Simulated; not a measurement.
# Magnetic state of EuGa4 from several starts, part 2 of 2

Aim: find out whether EuGa4 carries moments, and which collinear order costs least.

Plane-wave spin-polarised DFT; first run at LDA with U = 6 eV on Eu f; each input names its own settings.

So far, largest site moment (μB): step 2 (start 1: ferro +) 6.94; step 3 (order 2, typed as antiferro q=(0,0,1/2) +−) 6.95.

The database entry behind the starting cell differs from later determinations by our own check (about 0.5 % long), so it need not match the best structure at ambient conditions.

In doubt: couplings from runs with rigid moments are approximate, which bears on exchange couplings and what follows from them.

### 4. Start 3: antiferro q=(1/2,1/2,1/2) +− (continued)

Level of this step: LDA with U = 6 eV on Eu f; plane-wave spin-polarised DFT, collinear, default PAW files, self-consistent single point.

Site moment by atom:

```
atom  site moment (μB)
 Eu1              6.95
 Eu2             -6.95
 Ga3              0.00
 Ga4              0.00
 Ga5              0.00
 Ga6              0.00
 Ga7              0.00
 Ga8              0.00
 Ga9              0.00
Ga10              0.00
```

The run ends antiferromagnetic, with moments up to 6.95 μB, 0.579 meV an atom below the first run in free energy.

### 5. Order 4, typed as antiferro q=(0,1/2,0) +−

The cell is doubled to 10 atoms to hold this order.

This run holds the same structure in another cell (a 12.409 → 6.205 Å, b 10.720 → 12.409 Å, c 4.420 → 6.205 Å, α 90.0 → 138.3°, β 69.1 → 138.3°, γ 30.2 → 60.5°).

File input.yaml:

```yaml
crystal:
  lattice:
    - [-2.21, 2.21, 5.36]
    - [4.42, -4.42, 10.72]
    - [2.21, 2.21, -5.36]
  atoms:
    - { symbol: Eu, position: [0.0, 0.0, 0.0], spin: 7.0 }
    - { symbol: Eu, position: [0.0, 0.5, 0.0], spin: -7.0 }
    - { symbol: Ga, position: [0.75, 0.125, 0.5] }
    - { symbol: Ga, position: [0.75, 0.625, 0.5] }
    - { symbol: Ga, position: [0.25, 0.375, 0.5] }
    - { symbol: Ga, position: [0.25, 0.875, 0.5] }
    - { symbol: Ga, position: [0.38, 0.19, 0.0] }
    - { symbol: Ga, position: [0.38, 0.69, 0.0] }
    - { symbol: Ga, position: [0.62, 0.31, 0.0] }
    - { symbol: Ga, position: [0.62, 0.81, 0.0] }
magnetization:
  spin_polarized: true
kpoints:
  mp_grid: { grid: [12, 6, 12] }
hamiltonian:
  xc: lda
  hubbard: { sites: [{ species: Eu, l: f, u_eff: 6.0 }] }
scf:
  occupations: { method: fermi_dirac, width: 0.15 }
checkpoint:
  write: ground.run
  compress: false
  write_wavefunctions: false
  write_every: 100000
```

Command:

```console
$ dft run input.yaml --threads 4 --pin off --max-ram 8192MiB --backend cpu --events-out ev --progress --plain --runs-dir out
```

Numbers of over 12 decimals in the logs are rounded to 6 here.

Output:

```text
Eu: projections on atomic orbitals take those of the free atom [Kr 4d10] 4f7 5s2 5p6 5d0 6s2, of charge +0.00 (hamiltonian.pseudopotentials.projection_atoms); the dataset's partial waves leave at most 1.0e-3 of an orbital's norm unspanned inside its sphere
Ga: projections on atomic orbitals take those of the free atom [Ar] 3d10 4s2 4p1, of charge +0.00 (hamiltonian.pseudopotentials.projection_atoms); the dataset's partial waves leave at most 1.1e-6 of an orbital's norm unspanned inside its sphere
[...]
SCF iter   8: F=—  HF=-46791.240839 eV  |F-HF|=—  |Δ(HF+E_count)|=   1.70e-4  Δρ=8.47e-5 (↑8.43e-5 ↓8.47e-5)  dr2=4.79e-5  dr2_m=3.99e-6  M=-0.000 μB ∫|m|=14.303 μB  β_m=0.94  ethr=7.63e-7  ⟨swp⟩=2.1  Hψ=90629  notcnv=0
SCF iter   9: F=—  HF=-46791.240834 eV  |F-HF|=—  |Δ(HF+E_count)|=   5.06e-6  Δρ=2.75e-5 (↑2.67e-5 ↓2.75e-5)  dr2=5.06e-6  dr2_m=3.64e-7  M=0.000 μB ∫|m|=14.304 μB  β_m=0.85  ethr=3.47e-8  ⟨swp⟩=2.0  Hψ=78242  notcnv=0
Initial density: handed on by an earlier stage of this run
```

The job ended after 6.5 min (4 threads of Arm Neoverse V1, shared host; peak memory 6.6 GiB).

Residual by cycle:

cycle, log10 residual and a bar from the least value:
```
        1        0.6 ##############################
        2        0.2 ############################
        3       -0.2 ##########################
        4       -1.5 ####################
        5       -2.0 #################
        6       -2.5 ##############
        7       -3.0 ############
        8       -4.3 #####
        9       -5.3
```

The run was cut off at its time limit.

After 9 cycles the residual stands at 5.1e-6.

### 6. Energies of the orders

Lowest of the starts tried; no proof of the ground state. Ranking, by row:

```
                 typed order        final state  order kept  energy over the lowest (meV an atom)  energy (meV a magnetic atom)  largest moment (μB)  net moment (μB a cell)  atoms
antiferro q=(1/2,1/2,1/2) +-  antiferromagnetic         yes                                     0                             0                6.952                       0     10
                     ferro +      ferromagnetic         yes                                 0.579                         2.897                6.942                   7.033      5
    antiferro q=(0,0,1/2) +-  antiferromagnetic         yes                                  0.62                         3.101                6.946                       0     10
```

### 7. Check by the couplings

Couplings from a run on the lowest state (rigid moments), for some of the shells:

```
 pair  distance (Å)  mean J (meV)  range within the shell (meV)
Eu–Eu          4.42         0.189                             0
Eu–Eu          6.20        0.0081                             0
Eu–Eu          6.25        0.0316                             0
Eu–Eu          8.81       -0.0376                             0
Eu–Eu          8.84       0.00116                             0
Eu–Eu          9.88       0.00711                             0
Eu–Eu         10.72        0.0227                             0
```

With E = −Σ J e·e over ordered pairs, summed pair by pair out to 10.80 Å, the orders cost (meV a magnetic atom):

```
                 typed order  self-consistent  from the couplings
antiferro q=(1/2,1/2,1/2) +-              0.0                 0.0
                     ferro +              2.9                 2.1
    antiferro q=(0,0,1/2) +-              3.1                 2.7
```

### 8. Results

- lowest state found: antiferromagnetic (typed antiferro q=(1/2,1/2,1/2) +−)
- largest site moment in that state: 6.95 μB
- net moment a cell in that state: 0 μB
- next state: ferromagnetic, 2.90 meV a magnetic atom higher

Of the runs that finished, the antiferromagnetic state from the start «antiferro q=(1/2,1/2,1/2) +−» lies lowest, with moments up to 6.95 μB, 2.9 meV a magnetic atom below the next, a ferromagnetic state. The moments on Eu change by no more than 1 % between the orders, so they keep their size. The couplings rank the orders as the self-consistent runs do; the largest miss is 0.827 meV, on an order at 2.90 meV. Not in the ranking, since the run did not finish: «antiferro q=(0,1/2,0) +−».

To bear in mind: Only free energies at a smearing of 0.15 eV are compared; with states at the Fermi level the differences shift at zero width. Only the starts of this study were tried; further patterns, canted and longer-period orders are not in the ranking. Computed site moments are spin alone, inside a sphere; measured ones hold the orbital part as well. The cell is a database entry; whether it is the phase that this substance takes at low temperature was not checked, so the results belong to this structure alone. The 4f shell is half filled, so it carries no orbital moment to first order.

Comparison with the measured values:

| quantity | measured | LDA with U = 6 eV on Eu f |
| --- | --- | --- |
| moment (Eu) (μB) | 6.4 | 6.95 (+8.6 %) |

Measured values from arxiv:1607.02239 (2016).

How well it matches: The moment is off by +8.6 %. No cell relaxation is part of this session.

[Logs and program files are shortened in this print: banners, set-up blocks, solver, clock and traceback lines can be left out without a mark of their own.]

[Logs are printed without paths, hosts, clocks, repeated set-up lines and the standing remarks that a program may print on its own settings, such as how far it seeks lower states.]

[Hosts, paths, dates, database ids (printed as entryN), source tags and the programs' standing remarks are cut or masked in the printed files.]

[Where a cell is said to come from a database of computed structures, the database is the Materials Project.]
